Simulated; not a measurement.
# SiC (F-43m): the host for defect calculations

Before any defect goes in: SiC (F-43m) at rest, and how it screens a charge.

Calculated with an electronic-structure code; plane-wave PAW DFT, r2SCAN; relaxation of the host's cell and atoms, in the first sound run; inputs show where later runs differ.

**1. The structure**

It takes space group F-43m (No. 216, cubic). The conventional cell has a = 4.360 Å, b = 4.360 Å, c = 4.360 Å, α = 90.00°, β = 90.00°, γ = 90.00°. Nearest to Si lie 4 C at 1.89 Å. Nearest to C lie 4 Si at 1.89 Å. Farther neighbours are not listed.

**2. Host cell relaxation**

Cell and atoms are relaxed together, until forces and stress fall under their thresholds.

cell/input.yaml

```yaml
crystal:
  lattice:
    - [0.0, 2.18, 2.18]
    - [2.18, 0.0, 2.18]
    - [2.18, 2.18, 0.0]
  atoms:
    - { symbol: Si, position: [0.0, 0.0, 0.0] }
    - { symbol: C, position: [0.25, 0.25, 0.25] }
basis:
  ecutwfc: 500
  xc_grid: 2
hamiltonian:
  xc: r2scan
kpoints:
  mp_grid: { grid: [11, 11, 11] }
scf:
  occupations: { method: fixed }
  max_iter: 100
relax:
  f_tol: 0.005
  max_steps: 60
  cell: {}
output:
  forces: true
  stress: true
checkpoint:
  write: "../cell.run"
  compress: false
  write_wavefunctions: false
  write_every: 100000
```

On the command line:

```
dft run input.yaml --threads 4 --pin off --max-ram 9420MiB --backend cpu --events-out ev --progress --plain --runs-dir out
```

Numbers of over 12 decimals in the logs are rounded to 6 here.

Output:

```text
[... repeated set-up lines and file paths are left out, and long positions are rounded to six places ...]
Engine: dft, aarch64-unknown-linux-gnu
Pseudopotentials: kind: paw
Pseudopotential: Si, paw, valence charge 4, recommended cutoff 500 eV (meta_gga), Si.paw
Pseudopotential: C, paw, valence charge 4, recommended cutoff 500 eV (meta_gga), C.paw
Functional definition: r2SCAN
  parameter k0 = 0.174
  parameter k1 = 0.065
  parameter a1 = 4.9479
  exchange = r2scan_x(k0 = k0, k1 = k1, a1 = a1)
  correlation = r2scan_c
Crystal: 2 atoms, lattice volume = 20.720 Å³
Basis set: ecut = 500 eV, 531 PW (Γ), exchange–correlation on 48×48×48 points (8 copies of the dense FFT grid, shifted against one another)
Bands: 8, of which v1, the nominal top of the filled ones, is band 4 counted from 1 (3 counted from 0)
Symmetry: 24 space group operations
Space group: F-43m (ITA 216), of the structure as read, at distance tolerance 2.7e-5 Å
k-points: 56 of 1331 (time reversal used)
Non-local potential: Si, projectors of the file, l = 0: 2, l = 1: 2, l = 2: 2
Non-local potential: C, projectors of the file, l = 0: 2, l = 1: 2, l = 2: 1
PAW form: soft (Blöchl's): semilocal exchange-correlation on the pseudo side does not see the compensation charge
PAW frozen core: Si, regenerated for the run's functional (the file was generated under x = pbe(κ = 0.804, μ = 0.219515), c = pbe(β = 0.066725))
PAW frozen core: C, regenerated for the run's functional (the file was generated under x = pbe(κ = 0.804, μ = 0.219515), c = pbe(β = 0.066725))
PAW one-centre angular grid: Si, 302 points (default); XC on 160 Gauss nodes
PAW one-centre angular grid: C, 302 points (default); XC on 239 of its mesh's 2573 points in the sphere
Initial density: superposition of atomic densities (neutral atoms: chi_scale 0, normalization atom), corrected by the library's trained network
Initial wavefunctions: pseudopotential atomic-orbital guess
Functional: x = r2scan, c = r2scan; τ floored in thin density (d = 2e-4 eV/Å³)
SCF iter   1: F=—  HF=-891.289834 eV  |F-HF|=—  |Δ(HF+E_count)|=         —  Δρ=5.85e-3  dr2=4.75e-3  dr2_τ=1.93e-1  ethr=1.77e-3  ⟨swp⟩=5.0  Hψ=3183  notcnv=0  defer=96
preconditioner: auto → none  [insulator: Δε(μ)=1.764 eV  Ē_g=14.985 eV  n_scr=0 (ndim 8)  ℏωp=23.1 eV  f_vac=0.000  ε∞_Penn≈3.4]
SCF iter   2: F=—  HF=-891.333903 eV  |F-HF|=—  |Δ(HF+E_count)|=   4.41e-2  Δρ=3.98e-3  dr2=1.78e-3  dr2_τ=3.43e-5  ethr=5.94e-5  ⟨swp⟩=2.1  Hψ=1244  notcnv=0  defer=103
SCF iter   3: F=—  HF=-891.333860 eV  |F-HF|=—  |Δ(HF+E_count)|=   4.34e-5  Δρ=1.10e-3  dr2=2.12e-4  dr2_τ=5.09e-6  ethr=2.22e-5  ⟨swp⟩=2.5  Hψ=762  notcnv=0  defer=105
SCF iter   4: F=—  HF=-891.333884 eV  |F-HF|=—  |Δ(HF+E_count)|=   2.47e-5  Δρ=1.20e-4  dr2=2.51e-6  dr2_τ=6.07e-7  ethr=2.65e-6  ⟨swp⟩=2.2  Hψ=766  notcnv=0  defer=105
SCF iter   5: F=—  HF=-891.333884 eV  |F-HF|=—  |Δ(HF+E_count)|=   1.04e-7  Δρ=5.33e-5  dr2=4.76e-7  dr2_τ=2.43e-8  ethr=3.14e-8  ⟨swp⟩=2.1  Hψ=652  notcnv=0
SCF iter   6: F=-891.333885 eV  HF=-891.333885 eV  |F-HF|=1.28e-8  |Δ(HF+E_count)|=   6.42e-8  Δρ=2.36e-5  dr2=9.33e-8  dr2_τ=7.13e-10  ethr=1.25e-9  ⟨swp⟩=4.1  Hψ=1349  notcnv=0
SCF 1 converged in 6 iterations: F = -891.333885 eV  dr2 = 9.33e-8
  greatest PAW one-centre occupation: 0.658 electrons in one spin orbital (limit 2), on the C atom at site 1 (counted from 0), in its partial waves of l = 0
relax step   1: F+E_penalty+E_count = -891.33388451 eV  Δ(F+E_penalty+E_count) = +0.000e0 eV  max|allowed force component| = 3.701e-16 eV/Å  Δτ_max = 0.0000 Å  P = -0.574 GPa  Ω = 20.720 Å³  (6 SCF iters, dr2 threshold 1.00e-7 eV, accepted)
[... the SCF cycles and remarks between the steps are left out from here to the last step ...]
relax step   2: F+E_penalty+E_count = -891.33396268 eV  Δ(F+E_penalty+E_count) = -7.817e-5 eV  max|allowed force component| = 1.018e-16 eV/Å  Δτ_max = 0.0000 Å  P = -0.264 GPa  Ω = 20.692 Å³  energy of the carried Pulay correction = +3.678e-6 eV  (3 SCF iters, dr2 threshold 2.00e-7 eV, accepted)
relax step   3: F+E_penalty+E_count = -891.33398574 eV  Δ(F+E_penalty+E_count) = -2.306e-5 eV  max|allowed force component| = 1.573e-16 eV/Å  Δτ_max = 0.0000 Å  P = +0.002 GPa  Ω = 20.668 Å³  energy of the carried Pulay correction = +6.819e-6 eV  (3 SCF iters, dr2 threshold 1.75e-7 eV, accepted)
Initial wavefunctions: pseudopotential atomic-orbital guess (no wavefunctions were taken with the density)
iter 1 solved again at ethr=4.06e-8 eV; its pass at ethr=3.10e-3 eV (dr2=3.25e-6 eV) is discarded
SCF iter   1: F=—  HF=-891.333978 eV  |F-HF|=—  |Δ(HF+E_count)|=         —  Δρ=2.81e-5  dr2=1.36e-7  dr2_τ=4.84e-9  ethr=4.06e-8  ⟨swp⟩=2.9  Hψ=4481  notcnv=0  defer=105
SCF iter   2: F=—  HF=-891.333978 eV  |F-HF|=—  |Δ(HF+E_count)|=   7.38e-7  Δρ=1.45e-5  dr2=2.90e-8  dr2_τ=1.06e-9  ethr=1.70e-9  ⟨swp⟩=1.2  Hψ=471  notcnv=0  defer=35
SCF iter   3: F=—  HF=-891.333978 eV  |F-HF|=—  |Δ(HF+E_count)|=   1.17e-8  Δρ=3.03e-6  dr2=2.33e-9  dr2_τ=3.22e-10  ethr=3.63e-10  ⟨swp⟩=2.0  Hψ=672  notcnv=0  defer=35
SCF iter   4: F=—  HF=-891.333978 eV  |F-HF|=—  |Δ(HF+E_count)|=  5.99e-10  Δρ=6.51e-7  dr2=4.09e-11  dr2_τ=1.63e-12  ethr=2.91e-11  ⟨swp⟩=2.5  Hψ=649  notcnv=0  defer=35
SCF iter   5: F=-891.333978 eV  HF=-891.333978 eV  |F-HF|=6.82e-13  |Δ(HF+E_count)|=  3.64e-11  Δρ=1.07e-7  dr2=1.87e-12  dr2_τ=2.26e-13  ethr=1.00e-12  ⟨swp⟩=5.5  Hψ=1611  notcnv=0
SCF 4 converged in 5 iterations: F = -891.333978 eV  dr2 = 1.87e-12
relax step   4: F+E_penalty+E_count = -891.33397765 eV  Δ(F+E_penalty+E_count) = +8.093e-6 eV  max|allowed force component| = 1.388e-16 eV/Å  Δτ_max = 0.0000 Å  P = +0.002 GPa  Ω = 20.668 Å³  stress off target by 2.26e-3 GPa  SCF on the basis re-selected at this cell (its energy is not comparable with the rows above)  (5 SCF iters)
basis re-selected at this cell: Δ(F+E_penalty+E_count) = +8.093e-6 eV, ΔP = +0.000 GPa vs the last step (what re-selecting the basis moved, of the pressure what is left beyond the Pulay correction that the steps carried, after the strain that the cell walked [...]
SCF converged after 5 iterations
Free energy (F): -891.333978 eV
Harris-Foulkes:  -891.333978 eV  (|F-HF|=6.82e-13)
Internal energy: -891.333978 eV  (E = F + TS)
E sigma→0 (E₀):  -891.333978 eV
Fermi energy:    9.375917 eV
--- Per-component energies (eV) ---
  E_band       = 25.560765
  E_kinetic    = 136.037580
  E_local      = -103.554674  (includes V_loc(G=0)·N_el)
  E_nonlocal   = 50.371700
  E_hartree    = 32.459255
  E_xc         = -101.358289
  E_vxc        = -118.638255  (∫ρ·V_xc dr)
  E_paw        = -620.293393  (= ΣΔE_a)
  E_vpaw       = -9.143156  (= ΣTr[D̂ρ^β])
  E_aug_tail   = 0.000008  (compensation charges beyond the density's cutoff)
  E_vtau       = 5.569040  (kinetic-family band-sum trace: ∫τ·v_τ [+ j·A + Jᵃ·Aᵃ] dr)
  E_ewald      = -284.894958
  E_core_change = -0.101207  (= ΣΔE_core)
  E_smearing   = -0.000000  (= −TS)
  E_closure    = -0.000000  (closes the sum)
  Σ components = -891.333978   (vs F -891.333978, Δ=0.00e0)
--- Forces (eV/Å), atoms counted from 1 ---
  atom   1  Si     0.00000000     0.00000000    -0.00000000
  atom   2  C      0.00000000     0.00000000     0.00000000
  max |Σ_I F_I| component: 1.30e-16 eV/Å
--- Stress (GPa, compression-positive) ---
        0.002259       0.000000       0.000000
       -0.000000       0.002259       0.000000
       -0.000000       0.000000       0.002259
  P = ⅓ Tr σ = 0.0023 GPa (0.023 kbar)
--- Relaxed structure (3 steps of the walk, 3 accepted, 1 SCFs on fresh bases) ---
  F+E_penalty+E_count = -891.33397765 eV   max|allowed force component| = 1.388e-16 eV/Å   (the final SCF, on the basis selected at the relaxed cell)
  cell:  # Å, volume = 20.6677 Å³
    - [0, 2.178150, 2.178150]
    - [2.178150, 0, 2.178150]
    - [2.178150, 2.178150, 0]
  atoms:
    - { symbol: Si, position: [0, 0, 0] }
    - { symbol: C, position: [0.25, 0.25, 0.25] }
```

It took 2 s on 4 threads of Arm Neoverse V1, shared host; peak memory 0.3 GiB.

Little changed from the start: no atom moved by 0.005 Å and no cell edge by 0.1 %.

Numbers from this step:

- pressure: 0.002259 GPa

**3. Dielectric tensors of the host**

The response to a uniform electric field gives the electronic dielectric tensor.

This step: plane-wave PAW DFPT, PBEsol; dielectric tensors, Born charges and zone-centre modes of the host.

eps/input.yaml

```yaml
crystal:
  lattice:
    - [0.0, 2.1781496628, 2.1781496628]
    - [2.1781496628, 0.0, 2.1781496628]
    - [2.1781496628, 2.1781496628, 0.0]
  atoms:
    - { symbol: Si, position: [0.0, 0.0, 0.0] }
    - { symbol: C, position: [0.25, 0.25, 0.25] }
basis:
  ecutwfc: 420
hamiltonian:
  xc: pbesol
kpoints:
  mp_grid: { grid: [9, 9, 9] }
scf:
  occupations: { method: fixed }
  max_iter: 100
phonons:
  method: dfpt
  dielectric: true
  rigid_motions: translations
```

Output:

```text
[...]
Crystal: 2 atoms, lattice volume = 20.668 Å³
Basis set: ecut = 420 eV, 411 PW (Γ), exchange–correlation on 48×48×48 points (8 copies of the dense FFT grid, shifted against one another)
Bands: 8, of which v1, the nominal top of the filled ones, is band 4 counted from 1 (3 counted from 0)
Symmetry: 24 space group operations
k-points: 125 of 729 (irreducible under 4 space group operations, time reversal used)
[...]
SCF iter   1: F=—  HF=-868.710621 eV  |F-HF|=—  |Δ(HF+E_count)|=         —  Δρ=8.20e-3  dr2=1.68e-2  ethr=1.77e-3  ⟨swp⟩=4.9  Hψ=7054  notcnv=0  defer=216
[...]
SCF iter   7: F=-868.705743 eV  HF=-868.705743 eV  |F-HF|=5.68e-13  |Δ(HF+E_count)|=  3.97e-11  Δρ=4.11e-8  dr2=2.05e-13  ethr=1.25e-12  ⟨swp⟩=7.0  Hψ=5506  notcnv=0
SCF 1 converged in 7 iterations: F = -868.705743 eV  dr2 = 2.05e-13
[...]
NSCF: frozen V_eff on 15 k-points
DFPT response loops at Γ: preconditioner auto → none (the input reference at scf.mixing.eps_inf says where Resta's filter doesn't serve); β = 0.50; Broyden in place of MSR1
── the response to a field inside a basis, on 10×10×10 k-points: an SCF that follows is theirs, and a resumed run solves both again ──
Bands: 5, of which v1, the nominal top of the filled ones, is band 4 counted from 1 (3 counted from 0)
k-points: 110 of 1000 (irreducible under 6 space group operations, time reversal used)
[...]
Eigensolver: Dense (110 Hₖ)
SCF iter   1: F=—  HF=-868.707482 eV  |F-HF|=—  |Δ(HF+E_count)|=         —  Δρ=3.69e-4  dr2=3.97e-6  ethr=1.00e-1
[...]
SCF iter   4: F=-868.707486 eV  HF=-868.707486 eV  |F-HF|=1.33e-10  |Δ(HF+E_count)|=   3.84e-8  Δρ=3.01e-6  dr2=5.94e-10  ethr=1.60e-9
SCF 1 converged in 4 iterations: F = -868.707486 eV  dr2 = 5.94e-10
[...]
WARN: field response: ε∞ stands inside a basis, on 10×10×10 points; [...]
SCF converged after 7 iterations
Free energy (F): -868.705743 eV
[...]
Internal energy: -868.705743 eV  (E = F + TS)
E sigma→0 (E₀):  -868.705743 eV
Fermi energy:    9.433340 eV
[...]
--- Band table (eV; the first three rows and the last of 125) ---
[...]
[... further k-points left out ...]
--- Phonons (Γ-DFPT): 2 representative perturbations + reference, on 125 of 729 k-points (Σ response iterations 6) ---
  k mesh reduced under 4 symmetry operations, with k and −k counted as one. Each operation leaves every solved perturbation unchanged. A smaller set is not considered because the run solves the response to a homogeneous field
  ASR residual: 1.891e-5 → 0.000e0 eV/Å²; symmetrization residual: 3.005e-7 eV/Å²
  ASR residual per site (eV/Å²): 2.77e-6 1.89e-5
  Γ frequencies (cm⁻¹): 0.00 0.00 0.00 786.88 786.88 786.88
  ε∞ (high-frequency dielectric tensor):
        7.055744    -0.000000     0.000000
       -0.000000     7.055744     0.000000
        0.000000     0.000000     7.055744
  ε⁰ (static dielectric tensor: ions relaxed, cell fixed):
       10.434428     0.000000     0.000000
        0.000000    10.434428     0.000000
        0.000000     0.000000    10.434428
  ε⁰ − ε∞ (ionic part):
        3.378683     0.000000     0.000000
        0.000000     3.378683     0.000000
        0.000000     0.000000     3.378683
  softest optical mode at Γ: 786.88 cm⁻¹; the repairs (sum rule, projections) moved no ω² at Γ by more than (0.68 cm⁻¹)²
  Born effective charges Z* (e; rows j = field, columns β = displacement):
    site 0:
         2.71892    0.00000    0.00000
         0.00000    2.71892    0.00000
         0.00000    0.00000    2.71892
    site 1:
        -2.71892   -0.00000   -0.00000
        -0.00000   -2.71892   -0.00000
        -0.00000   -0.00000   -2.71892
  Z* charge neutrality: 9.747e-4 e pre-enforcement
  solved inside a basis spanned on kpoints, on 10×10×10 k-points, its susceptibility summed on 14×14×14: ε∞ is read to err by 2.0e-2, Z* by 9.6e-3 e (field_mesh: kpoints solves on kpoints); Z* is corrected for what the basis lacks
  optical modes at Γ without the LO–TO term, one row a degenerate level:
      ω (cm⁻¹)  modes    IR ((D/Å)²/amu)
        786.88      3            60.8166
  optical modes at Γ + LO–TO along q̂ = [1.0000, 0.0000, 0.0000]:
      ω (cm⁻¹)  modes    IR ((D/Å)²/amu)
        786.88      2            40.5444
        956.91      1            20.2722
  optical modes at Γ + LO–TO along q̂ = [0.0000, 1.0000, 0.0000]:
      ω (cm⁻¹)  modes    IR ((D/Å)²/amu)
        786.88      2            40.5444
        956.91      1            20.2722
  optical modes at Γ + LO–TO along q̂ = [0.0000, 0.0000, 1.0000]:
      ω (cm⁻¹)  modes    IR ((D/Å)²/amu)
        786.88      2            40.5444
        956.91      1            20.2722
```

Elapsed: 6.6 s, on 4 threads; peak memory 0.41 GiB; 24 s of CPU time.

Reading the cycles: dr2 is the Hartree energy of the density residual (eV), the measure of convergence; HF is the Harris–Foulkes estimate of the energy, which meets the free energy F at convergence.

Electronic dielectric tensor:

```
7.06 0.00 0.00
0.00 7.06 0.00
0.00 0.00 7.06
```

Static dielectric tensor:

```
10.43  0.00  0.00
 0.00 10.43  0.00
 0.00  0.00 10.43
```

The electronic dielectric tensor is isotropic, 7.06. The static dielectric tensor is isotropic, 10.43.

(Part 1 of 2 ends here.)

[Logs are printed without paths, hosts, clocks, repeated set-up lines and the standing remarks that a program may print on its own settings, such as how far it seeks lower states.]

[Hosts, paths, dates, database ids (printed as entryN), source tags and the programs' standing remarks are cut or masked in the printed files.]

[Runs of the host that timed out are not shown.]

[For some hosts the program warned that the k-mesh of the response run may be too coarse for force constants and the static dielectric constant; such warnings are not always shown.]
